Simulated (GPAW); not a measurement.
## Energy-loss spectra of CaF2 (Fluorite) at finite momentum

What would EELS show for CaF2 (Fluorite) at finite q?

Main program and level: GPAW 26.7.0; DFT, PBE, plane-wave PAW (GPAW data sets), scalar-relativistic, RPA, finite momentum transfer.

### 1. The structure

It takes space group Fm-3m (No. 225, cubic). The conventional cell has a = 5.462 Å, b = 5.462 Å, c = 5.462 Å, α = 90.00°, β = 90.00°, γ = 90.00°. Nearest to Ca lie 8 F at 2.37 Å. Nearest to F lie 4 Ca at 2.37 Å. Farther neighbours and most contacts between anions are not listed.

Coordinates:

```
Ca F
1.0
     0.00000    2.73100    2.73100
     2.73100    0.00000    2.73100
     2.73100    2.73100    0.00000
Ca F
1 2
Direct
  0.00000 0.00000 0.00000
  0.75000 0.75000 0.75000
  0.25000 0.25000 0.25000
```

### 2. Ground state

The self-consistent density comes first; it also tells whether there is a gap, which decides the occupations and the need for a Drude term.

This step: DFT, PBE, plane-wave PAW (GPAW data sets), scalar-relativistic, ground state (GPAW 26.7.0).

File gs.py:

```python
from ase import Atoms
from ase.dft.bandgap import bandgap
from gpaw import GPAW, PW, FermiDirac

atoms = Atoms(['Ca', 'F', 'F'],
              cell=[[0.000000000000, 2.731000000000, 2.731000000000],
                    [2.731000000000, 0.000000000000, 2.731000000000],
                    [2.731000000000, 2.731000000000, 0.000000000000]],
              scaled_positions=[[0.000000000000, 0.000000000000, 0.000000000000],
                                [0.750000000000, 0.750000000000, 0.750000000000],
                                [0.250000000000, 0.250000000000, 0.250000000000]],
              pbc=[True, True, True])
atoms.calc = GPAW(mode=PW(500), xc='PBE', kpts={'size': (7, 7, 7), 'gamma': True},
                  occupations=FermiDirac(0.05), maxiter=150, txt='gs.txt')
print('energy (eV)', atoms.get_potential_energy())
print('Fermi level (eV)', atoms.calc.get_fermi_level())
print('valence electrons', atoms.calc.get_number_of_electrons())
print('gap (eV)', bandgap(atoms.calc, output=None)[0])
print('direct gap (eV)', bandgap(atoms.calc, direct=True, output=None)[0])
atoms.calc.write('gs.gpw')
```

Launch:

```console
$ OMP_NUM_THREADS=1 python gs.py
```

Numbers of over 12 decimals in the logs are rounded to 6 here.

The program printed:

```text
__  _  _
 | _ |_)|_||  |
 |__||  | ||/\| - 26.7.0

Versions:
  Python: 3.12.14
  ASE:    3.29.0
  Numpy:  2.5.5
  Scipy:  1.18.1
  Libxc:  7.0.0

Input parameters:
  mode=PW(ecut=500.0),
  kpts=MonkhorstPack(size=(7, 7, 7), gamma=True),
  maxiter=150,
  occupations=Occupations(name='fermi-dirac', width=0.05, fixmagmom=False),
  xc=XC(name='PBE')

Diagonalizing LCAO Hamiltonian
Converting LCAO to pw mode

[...]
|         11 |         0.718 |     2.000 |
|         12 |         8.244 |     0.000 |

Gap: 7.309 eV
Transition (v -> c):
  (s=0, k=15, n=11, [0.43, 0.43, -0.14]) -> (s=0, k=0, n=12, [0.00, 0.00, 0.00])
Direct/indirect transitions are different
Direct gap: 7.526 eV
Transition at: (s=0, k=0, n=11, [0.00, 0.00, 0.00])

--- standard output ---
energy (eV) -17.116550
Fermi level (eV) 3.250222
valence electrons 24.0
gap (eV) 7.309332
direct gap (eV) 7.525954
[key lines of the parts left out:]
Converged in 9 steps
Free energy:     -17.116550
dipole moment: (-18.015191, -18.015191, -18.015191)  # |e|*Ang
```

The job ended after 4.4 s (1 thread of Arm Neoverse V2, shared host; peak memory 0.13 GiB).

This step gave:

- energy: -17.12 eV
- Fermi energy: 3.250 eV
- gap on the k-mesh: 7.309 eV
- direct gap on the mesh: 7.526 eV
- electrons: 24

There is a gap, 7.31 eV on this mesh (points off the mesh can give less).

### 3. Bands for the response

At the fixed density, many empty bands are solved on the mesh of the response, since the spectrum sums over them.

This step: DFT, PBE, plane-wave PAW (GPAW data sets), scalar-relativistic, bands at fixed density (GPAW 26.7.0).

File nscf.py:

```python
from ase.dft.bandgap import bandgap
from gpaw import GPAW, FermiDirac

calc = GPAW('gs.gpw').fixed_density(kpts={'size': (10, 10, 10), 'gamma': True}, nbands=40, convergence={'bands': 34},
                                    occupations=FermiDirac(0.001), txt='nscf.txt')
print('gap (eV)', bandgap(calc, output=None)[0])
print('direct gap (eV)', bandgap(calc, direct=True, output=None)[0])
print('top band over the Fermi level (eV)', min(calc.get_eigenvalues(kpt=k)[33] for k in range(len(calc.get_ibz_k_points()))) - calc.get_fermi_level())
calc.write('full.gpw', mode='all')
```

Launch:

```console
$ OMP_NUM_THREADS=1 python nscf.py
```

The program printed:

```text
Diagonalizing LCAO Hamiltonian
Converting LCAO to pw mode
convergence criteria:
- Maximum integral of absolute [eigenst]ate change: 4e-08 eV^2 / valence electron
maximum number of iterations: 150

SCF iterations
|iter     |      energy | eigst |  dens |
|iter:   1||             | +3.38 |       |
|iter:   2||             | +1.82 |       |
|iter:   3||             | +0.74 |       |
[...]
|iter:  10||             | -6.03 |       |
|iter:  11||             | -7.01 |       |
|iter:  12||             | -7.64c|       |
SCF steps: 12
  __  _  _
 | _ |_)|_||  |
 |__||  | ||/\| - 26.7.0

Versions:
  Python: 3.12.14
  ASE:    3.29.0
  Numpy:  2.5.5
  Scipy:  1.18.1
  Libxc:  7.0.0

Input parameters:
  mode=PW(ecut=500.0),
  convergence={'bands': 34},
  gpts=array([20, 20, 20]),
  kpts=MonkhorstPack(size=(10, 10, 10), gamma=True),
  maxiter=150,
  nbands=40,
  occupations=Occupations(name='fermi-dirac', width=0.001, fixmagmom=False),
  parallel={},
  xc=XC(name='PBE')

--- standard output ---
gap (eV) 7.282627
direct gap (eV) 7.525954
top band over the Fermi level (eV) 32.558381
```

The job ended after 29 s (1 thread; peak memory 0.18 GiB).

Numbers from this step:

```
gap on the k-mesh : 7.283 eV
```

### 4. Loss at finite momentum

At finite momentum transfer the loss function −Im 1/ε shows plasmons and single-particle transitions.

This step: DFT, PBE, plane-wave PAW (GPAW data sets), scalar-relativistic, RPA, finite momentum transfer (GPAW 26.7.0).

File eels.py:

```python
import numpy as np
from gpaw.response.df import DielectricFunction

df = DielectricFunction('full.gpw', frequencies={'type': 'nonlinear', 'domega0': 0.03, 'omega2': 8},
                        ecut=60,
                        eta=0.15,
                        nbands=34,
                        txt='df.txt')
for i, q_c in enumerate([[0.1000000000, 0.0000000000, 0.0000000000], [0.2000000000, 0.0000000000, 0.0000000000], [0.5000000000, 0.0000000000, 0.0000000000]]):
    df.get_eels_spectrum(xc='RPA', q_c=np.array(q_c), filename=f'eels_{i}.csv')
```

Launch:

```console
$ OMP_NUM_THREADS=1 python eels.py
```

The program printed:

```text
Using integrator: PointIntegrator
NonLinearFrequencyDescriptor(from 0.000 to 73.623 eV, 511 points)
Nonperiodic BCs:  [False False False]
Using integrator: PointIntegrator
NonLinearFrequencyDescriptor(from 0.000 to 73.623 eV, 511 points)
Nonperiodic BCs:  [False False False]

Calculating chi0 body with:
    Ground state adapter containing:
    Number of spins: 1
    Number of kpoints: 1000
    Number of irreducible kpoints: 47
    Number of completely occupied states: 12
    Number of partially occupied states: 12

    Linear response parametrization:
    q_c: [0.1, 0.0, 0.0]
    Number of frequency points: 511
    Planewave cutoff: 60.0
    Number of bands: 34
    Number of planewaves: 52
    Broadening (eta): 0.15

Integrating chi0 body.

Symmetries of q_c:
    Direct symmetries (Uq -> q): 6
    Indirect symmetries (TUq -> q): 0
In total 6 allowed symmetries.

220 groups of equivalent kpoints. 78.0% reduction.

Integral kind: spectral function
```

Run time: 18 s. Hardware: 1 thread; peak memory 0.25 GiB.

Numbers from this step:

* centre of weight of the strongest loss peak in the window: 13.23 eV

The loss function −Im 1/ε(q,E) has structure finer than the step of the table below, so its rows give means over 1 eV, whole bins alone (the curve runs from 0 to 29.9 eV). Peaks (eV: height): q = 0.20 Å⁻¹ 13.3: 1.53, 23.4: 0.656; q = 0.40 Å⁻¹ 13.3: 1.33, 23.6: 0.596; q = 1.00 Å⁻¹ 13.3: 0.764, 19.8: 0.329, 24.7: 0.521.

The momentum lies along (-0.58, 0.58, 0.58). The loss function −Im 1/ε(q,E) by energy loss; means over each step:

```csv
energy loss (eV),q = 0.20 Å⁻¹,q = 0.40 Å⁻¹,q = 1.00 Å⁻¹
1,4.6e-4,4.4e-4,3.4e-4
2,9.5e-4,9.1e-4,7.0e-4
3,0.00150,0.00144,0.00111
4,0.00219,0.00210,0.00162
5,0.00311,0.00297,0.00230
6,0.00453,0.00431,0.00332
7,0.00802,0.00715,0.00525
8,0.0337,0.0293,0.0140
9,0.0550,0.0594,0.0826
10,0.133,0.136,0.126
11,0.283,0.264,0.227
12,0.476,0.473,0.362
13,1.17,1.05,0.548
14,0.578,0.567,0.365
15,0.305,0.286,0.219
16,0.337,0.307,0.175
17,0.326,0.319,0.261
18,0.328,0.323,0.269
19,0.275,0.281,0.272
20,0.256,0.268,0.301
21,0.235,0.240,0.237
22,0.226,0.229,0.204
23,0.514,0.465,0.310
24,0.544,0.534,0.464
25,0.407,0.417,0.486
26,0.413,0.410,0.394
27,0.373,0.376,0.377
28,0.418,0.400,0.375
29,0.426,0.426,0.358
```

### 5. Outcome

* centre of weight of the strongest loss peak in the window (loss at finite momentum, q = 0.20 per Å): 13.2 eV

At q = 0.20 Å⁻¹ the loss function has distinct maxima near 13.3 eV, 17.8 eV, 23.4 eV and 28.1 eV. Heights and fine structure depend on the k-mesh and the broadening typed. The window ends at 30 eV, and stronger loss can lie above it. Excitons are missing, and the PBE gap sets the onset of loss too low as a rule.

[Machine, clock and banner lines and Python warnings are left out of the logs.]

[Logs are printed without paths, hosts, clocks, repeated set-up lines and the standing remarks that a program may print on its own settings, such as how far it seeks lower states.]

[Hosts, paths, dates, database ids (printed as entryN), source tags and the programs' standing remarks are cut or masked in the printed files.]
